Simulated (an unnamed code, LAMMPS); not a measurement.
## Glassy 75SiO2-10Al2O3-5Li2O-5CaO-5Cr2O3 (mol %) (130 atoms): cheaper and dearer calculations compared

One fixed geometry of glassy 75SiO2-10Al2O3-5Li2O-5CaO-5Cr2O3 (mol %) (130 atoms) is solved on a ladder of settings. A setting counts as converged where the r.m.s. difference of forces stays under 1 % of the r.m.s. force.

Main program and level: unnamed code; Kohn-Sham DFT, PBE, PAW (set soft_2), plane waves.

This is a report of a sequence of runs, with most program output left out.

**1. The structure**

The cell holds 130 atoms: 30 Si, 8 Al, 4 Li, 2 Ca, 4 Cr and 82 O. Cell: a = 11.797 Å, b = 11.797 Å, c = 11.797 Å, α = 90.0°, β = 90.0°, γ = 90.0°. 130 atoms (30 Si, 8 Al, 4 Li, 2 Ca, 4 Cr, 82 O) placed at random at 2.52 g/cm³, melted at 4000 K for 10 ps at fixed volume with the Morse and Coulomb pair potential with partial charges (Pedone, Malavasi, Menziani, Cormack and Segre, J. Phys. Chem. B 110, 11780 (2006)). Quenched from 4000 K to 300 K at 1000 K/ps and fixed volume, held 10 ps at zero pressure, then minimised at fixed cell.

Before any run, some limits are plain. The quench rate of 1000 K/ps is orders of magnitude faster than experiment, which tends to freeze in extra defects. The network of bonds at the start is that of the classical potential that made the cell, and needn't be the one that DFT or experiment would give. Without a Hubbard term or exact exchange, open shells on Cr are likely too delocalised. Only the Γ point is sampled in the main run, in a cell whose shortest periodic width is 12 Å.

**2. How the cell was made**

A classical potential makes the cell.

This step: classical MD, Morse and Coulomb pair potential with partial charges (Pedone, Malavasi, Menziani, Cormack and Segre, J. Phys. Chem. B 110, 11780 (2006)) (LAMMPS 22 Jul 2025 - Update 4).

in.lmp reads:

```
# melt-quench of Si30Al8Li4Ca2Cr4O82
units metal
atom_style charge
boundary p p p
region box block 0 12.0966 0 12.0966 0 12.0966
create_box 6 box
mass 1 28.0850   # Si
mass 2 26.9815   # Al
mass 3 6.9400   # Li
mass 4 40.0780   # Ca
mass 5 51.9961   # Cr
mass 6 15.9990   # O
create_atoms 1 random 30 802403 NULL overlap 1.5 maxtry 2000
create_atoms 2 random 8 802410 NULL overlap 1.5 maxtry 2000
create_atoms 3 random 4 802417 NULL overlap 1.5 maxtry 2000
create_atoms 4 random 2 802424 NULL overlap 1.5 maxtry 2000
create_atoms 5 random 4 802431 NULL overlap 1.5 maxtry 2000
create_atoms 6 random 82 802438 NULL overlap 1.5 maxtry 2000
pair_style hybrid/overlay pedone 5.5 coul/long 8.0
pair_coeff * * coul/long
pair_coeff 1 6 pedone 0.340554 2.006700 2.100000 1   # Si-O
pair_coeff 2 6 pedone 0.361581 1.900442 2.164818 0.9   # Al-O
pair_coeff 3 6 pedone 0.001114 3.429506 2.681360 1   # Li-O
pair_coeff 4 6 pedone 0.030211 2.241334 2.923245 5   # Ca-O
pair_coeff 5 6 pedone 0.399561 1.785079 2.340810 1   # Cr-O
pair_coeff 6 6 pedone 0.042395 1.379316 3.618701 22   # O-O
set type 1 charge 2.4
set type 2 charge 1.8
set type 3 charge 0.6
set type 4 charge 1.2
set type 5 charge 1.8
set type 6 charge -1.2
kspace_style pppm 1.0e-4
neigh_modify delay 0 every 1 check yes
# [... 22 lines left out ...]
thermo 1666
fix md all npt temp 300 300 0.2 iso 0 0 2
run 5000 post no
unfix md
thermo 100
min_style cg
minimize 0 1e-3 2000 20000
write_dump all custom glass.dump id type xs ys zs modify sort id
```

The run is started by

```
> lmp -in in.lmp -log none -nocite
```

**3. Plane-wave single point**

This run is the reference for what follows, at a cutoff of 420 eV.

input.yaml reads:

```yaml
crystal:
  lattice:
    - [11.797, 0.0, 0.0]
    - [0.0, 11.797, 0.0]
    - [0.0, 0.0, 11.797]
  atoms:
    - { symbol: Si, position: [0.97953, 0.98957, 0.92823] }
    - { symbol: Si, position: [0.89659, 0.61494, 0.95461] }
    - { symbol: Si, position: [0.93395, 0.15883, 0.11446] }
    - { symbol: Si, position: [0.90287, 0.51698, 0.63444] }
    - { symbol: Si, position: [0.3525, 0.06732, 0.05828] }
    - { symbol: Si, position: [0.17872, 0.34895, 0.86446] }
    - { symbol: Si, position: [0.1398, 0.60338, 0.23381] }
    - { symbol: Si, position: [0.31685, 0.12336, 0.45264] }
    - { symbol: Si, position: [0.89801, 0.12302, 0.61234] }
    - { symbol: Si, position: [0.29684, 0.11894, 0.8088] }
    - { symbol: Si, position: [0.65462, 0.39209, 0.38918] }
    - { symbol: Si, position: [0.54698, 0.79024, 0.36843] }
    - { symbol: Si, position: [0.17381, 0.90212, 0.75869] }
    - { symbol: Si, position: [0.34511, 0.64195, 0.07535] }
    - { symbol: Si, position: [0.537, 0.92375, 0.93626] }
    - { symbol: Si, position: [0.90973, 0.33195, 0.43888] }
    - { symbol: Si, position: [0.16129, 0.52682, 0.67984] }
    - { symbol: Si, position: [0.49939, 0.39295, 0.60022] }
    - { symbol: Si, position: [0.39108, 0.78628, 0.76405] }
    - { symbol: Si, position: [0.72229, 0.01261, 0.21895] }
    - { symbol: Si, position: [0.82733, 0.38046, 0.05372] }
    - { symbol: Si, position: [0.99576, 0.88195, 0.59232] }
    - { symbol: Si, position: [0.78348, 0.7616, 0.65326] }
    - { symbol: Si, position: [0.31725, 0.32052, 0.10061] }
    - { symbol: Si, position: [0.22633, 0.97158, 0.28743] }
    - { symbol: Si, position: [0.55295, 0.1621, 0.34161] }
    - { symbol: Si, position: [0.92114, 0.72216, 0.17563] }
    - { symbol: Si, position: [0.53734, 0.15098, 0.70149] }
    - { symbol: Si, position: [0.12493, 0.36206, 0.28428] }
    - { symbol: Si, position: [0.26301, 0.37034, 0.50405] }
    - { symbol: Al, position: [0.91121, 0.30436, 0.81619] }
    - { symbol: Al, position: [0.43654, 0.54078, 0.84207] }
    [... 92 atom lines left out ...]
    - { symbol: O, position: [0.17756, 0.4198, 0.59298] }
    - { symbol: O, position: [0.24687, 0.01598, 0.73933] }
    - { symbol: O, position: [0.23361, 0.23767, 0.79907] }
    - { symbol: O, position: [0.86006, 0.41929, 0.72302] }
    - { symbol: O, position: [0.46138, 0.62102, 0.14124] }
    - { symbol: O, position: [0.24615, 0.593, 0.15135] }
magnetization:
  spin_polarized: true
kpoints:
  mp_grid: { grid: [1, 1, 1] }
hamiltonian:
  xc: pbe
scf:
  occupations: { method: fermi_dirac, width: 0.025 }
  lower_state_search: "off"
output:
  forces: true
  stress: true
  populations: true
  dos:
    method: { smearing: { sigma: 0.15 } }
    de: 0.1
    projected: { site_lists: { Al: [Al], Ca: [Ca], Cr: [Cr], Li: [Li], O: [O] } }
  eigenvalues: true
  write_density: true
  write_potential: true
  volumetric_format: npy
  elf: true
```

The run is started by

```
> dft run input.yaml --threads 8 --pin off --max-ram 15872MiB --backend cpu --events-out ev --progress --plain --runs-dir out
```

Wall time 34 s (8 threads of Intel Xeon Platinum 8559C (Emerald Rapids), shared host); peak memory 4.4 GiB; 4.3 min of CPU time.

Read from the output:

```
free energy                                      : -87997.1288 eV
free energy per atom                             : -676.9010 eV/atom
SCF cycles                                       : 24
pressure                                         : 6.565 GPa
r.m.s. force component                           : 0.9249 eV/Å
longest force                                    : 3.336 eV/Å
Fermi energy                                     : 5.046 eV
gap (highest filled to lowest empty level) : 0.2087 eV
total moment                                     : 12 μB
absolute moment                                  : 12.97 μB
spilling of the projection                       : 0.01177
```

The r.m.s. force component of 0.92 eV/Å and the pressure of 6.6 GPa set the scale for the differences below.

**4. Cutoff 600 eV**

A higher cutoff tests whether the basis of the reference is converged. It goes from 420 to 600 eV.

Changes to input.yaml since step 3:

```diff
@@ -25,5 +25,3 @@
   eigenvalues: true
-  write_density: true
-  write_potential: true
-  volumetric_format: npy
-  elf: true
+basis:
+  ecutwfc: "600 eV"
```

It took 52 s on 8 threads; peak memory 6.9 GiB; 6.5 min of CPU time.

Forces differ from the reference by 0.65 meV/Å r.m.s., 0.070 % of their size, well within a tolerance of 1 %; the energy by -3.9 meV/atom. It took 52 s and 24 cycles; the reference's time can't be set against it, since the two runs asked for unlike analyses.

**5. Functional RPBE**

This functional strengthens the gradient correction of exchange, which tends to weaken binding against PBE.

This step: Kohn-Sham DFT, RPBE, PAW (set soft_2), plane waves (unnamed code).

input.yaml, the sections that differ from step 4:

```yaml
hamiltonian:
  xc: rpbe
output:
  forces: true
  stress: true
  populations: intrinsic
  dos:
    method: { smearing: { sigma: 0.1 } }
    de: 0.1
    projected: { site_lists: { Al: [Al], Ca: [Ca], Cr: [Cr], Li: [Li], O: [O] } }
  eigenvalues: true
# crystal, magnetization, kpoints, scf: as in step 4
# basis: removed
```

It took 43 s on 8 threads; peak memory 4.4 GiB.

Forces differ from the reference by 64 meV/Å r.m.s., 6.9 % of their size; the pressure by +3.4 GPa and the gap by +0.023 eV.

**6. Functional LDA**

LDA has no gradient correction and tends to overbind.

This step: Kohn-Sham DFT, LDA, PAW (set soft_2), plane waves (unnamed code).

Changes to input.yaml since step 5:

```diff
@@ -12,3 +12,3 @@
 hamiltonian:
-  xc: rpbe
+  xc: lda
 scf:
```

Wall time 35 s (8 threads); peak memory 4.2 GiB; 4.4 min of CPU time.

Forces differ from the reference by 169 meV/Å r.m.s., 18 % of their size; the pressure by -7.7 GPa and the gap by -0.087 eV.

**7. K-mesh 2×2×2**

A denser mesh tests the sampling of the Brillouin zone.

This step: Kohn-Sham DFT, PBE, PAW (set soft_2), plane waves (unnamed code).

input.yaml, the sections that differ from step 6:

```yaml
kpoints:
  mp_grid: { grid: [2, 2, 2] }
hamiltonian:
  xc: pbe
output:
  forces: true
  stress: true
  populations: true
  dos:
    method: { smearing: { sigma: 0.08 } }
    de: 0.1
    projected: { site_lists: { Al: [Al], Ca: [Ca], Cr: [Cr], Li: [Li], O: [O] } }
  eigenvalues: true
# crystal, magnetization, scf: as in step 6
```

It took 4.7 min on 8 threads; peak memory 12 GiB; 36 min of CPU time.

The program notes that it cut back its work space to fit the memory limit.

Forces differ from the reference by 1.5 meV/Å r.m.s., 0.17 % of their size, well within a tolerance of 1 %; the energy by -0.48 meV/atom and the gap by -0.013 eV. It took 4.7 min and 24 cycles; the reference's time can't be set against it, since the two runs asked for unlike analyses.

**8. Dispersion D3(BJ)+ATM**

Semilocal functionals miss long-range dispersion, so a term for it is added. Such a term doesn't depend on the density, so the levels stay.

This step: Kohn-Sham DFT, PBE+D3(BJ) with three-body term, PAW (set soft_2), plane waves (unnamed code).

Changes to input.yaml since step 7:

```diff
@@ -10,5 +10,6 @@
 kpoints:
-  mp_grid: { grid: [2, 2, 2] }
+  mp_grid: { grid: [1, 1, 1] }
 hamiltonian:
   xc: pbe
+  dispersion: d3bjatm
 scf:
@@ -19,3 +20,3 @@
   stress: true
-  populations: true
+  populations: intrinsic
   dos:
```

It took 34 s on 8 threads; peak memory 4.4 GiB.

The program notes that the dispersion model switches parameters near this geometry.

Forces differ from the reference by 7.6 meV/Å r.m.s., 0.82 % of their size; the pressure by -1.9 GPa. The program warns that the dispersion model switches parameters near this geometry, so part of the change in forces and pressure may be an artefact.

**9. Cutoff 250 eV**

The basis is cut, and this run measures the price in accuracy. It goes from 420 to 250 eV.

This step: Kohn-Sham DFT, PBE, PAW (set soft_2), plane waves (unnamed code).

input.yaml, the sections that differ from step 8:

```yaml
hamiltonian:
  xc: pbe
output:
  forces: true
  stress: true
  populations: true
  dos:
    method: { smearing: { sigma: 0.1 } }
    de: 0.1
    projected: { site_lists: { Al: [Al], Ca: [Ca], Cr: [Cr], Li: [Li], O: [O] } }
  eigenvalues: true
basis:
  ecutwfc: "250 eV"
# crystal, magnetization, kpoints, scf: as in step 8
```

Elapsed: 19 s, on 8 threads; peak memory 2.4 GiB.

The program notes that the cutoff lies under the one recommended for these potentials.

Forces differ from the reference by 201 meV/Å r.m.s., 22 % of their size, far over a tolerance of 1 %; the energy by +1237 meV/atom, the pressure by +1.9 GPa and the gap by -0.018 eV. The setting is coarser than the default on purpose.

**10. With scf.mixing.algorithm = "anderson" and scf.mixing.beta = 0.3**

Changed here: scf.mixing.algorithm = "anderson" and scf.mixing.beta = 0.3.

Changes to input.yaml since step 9:

```diff
@@ -16,2 +16,3 @@
   lower_state_search: "off"
+  mixing: { algorithm: anderson, beta: 0.3 }
 output:
@@ -19,3 +20,3 @@
   stress: true
-  populations: true
+  populations: intrinsic
   dos:
@@ -25,3 +26 @@
   eigenvalues: true
-basis:
-  ecutwfc: "250 eV"
```

The job ended after 2.8 min (8 threads; peak memory 5.2 GiB; 22 min of CPU time).

The program notes that starting moments were not kept.

Forces differ from the reference by 30 meV/Å r.m.s., 3.3 % of their size; the energy by +7.1 meV/atom, the pressure by -0.021 GPa and the gap by -0.060 eV. The magnetic state differs (moment 8.0 against 12.0 μB, single sites by up to 3.2 μB), so this needn't be the setting's effect alone.

**11. What each setting buys**

Each row is set against the plane-wave reference (Kohn-Sham DFT, PBE, PAW (set soft_2), plane waves; r.m.s. force component 0.925 eV/Å). Energies are set beside the reference only for runs with its functional, potentials and electron count. The program adds a Pulay correction for the finite basis to its stress, so pressure follows the cutoff otherwise than in a code without one. Times are for 8 threads of Intel Xeon Platinum 8559C (Emerald Rapids), shared host. The reference's time includes ELF and grids, which some other runs skip.

| run | Δ force, r.m.s. (meV/Å) | share of r.m.s. force (%) | Δ energy (meV/atom) | Δ pressure (GPa) | Δ gap (eV) | cycles | time | host memory (GiB) | moment (μB) |
| --- | --- | --- | --- | --- | --- | --- | --- | --- | --- |
| reference | - | - | - | - | - | 24 | 34 s | 4.4 | 12.0 |
| cutoff 600 eV | 0.651 | 0.0704 | -3.92 | 0.0094 | 4.0e-4 | 24 | 52 s | 6.9 | 12.0 |
| functional RPBE | 63.9 | 6.91 | - | 3.45 | 0.0229 | 29 | 43 s | 4.4 | 12.0 |
| functional LDA | 169 | 18.3 | - | -7.71 | -0.087 | 30 | 35 s | 4.2 | 12.0 |
| k-mesh 2×2×2 | 1.55 | 0.167 | -0.480 | 0.0077 | -0.013 | 24 | 4.7 min | 12 | 12.0 |
| dispersion D3(BJ)+ATM ‡ | 7.56 | 0.817 | - | -1.86 | 0 | 24 | 34 s | 4.4 | 12.0 |
| cutoff 250 eV | 201 | 21.7 | 1237 | 1.94 | -0.0178 | 30 | 19 s | 2.4 | 12.0 |
| scf.mixing.algorithm = "anderson" and scf.mixing.beta = 0.3 † | 30.3 | 3.27 | 7.12 | -0.0209 | -0.0602 | 71 | 2.8 min | 5.2 | 8.0 |

† The run ended on another magnetic state or by a fallback minimiser, so its differences needn't be the setting's alone. ‡ The program warns that the dispersion model switches parameters near this geometry, so part of these differences may be an artefact.

(Part 1 of 2 ends here.)

[Logs are printed without paths, hosts, clocks, repeated set-up lines and the standing remarks that a program may print on its own settings, such as how far it seeks lower states.]

[Hosts, paths, dates, database ids (printed as entryN), source tags and the programs' standing remarks are cut or masked in the printed files.]
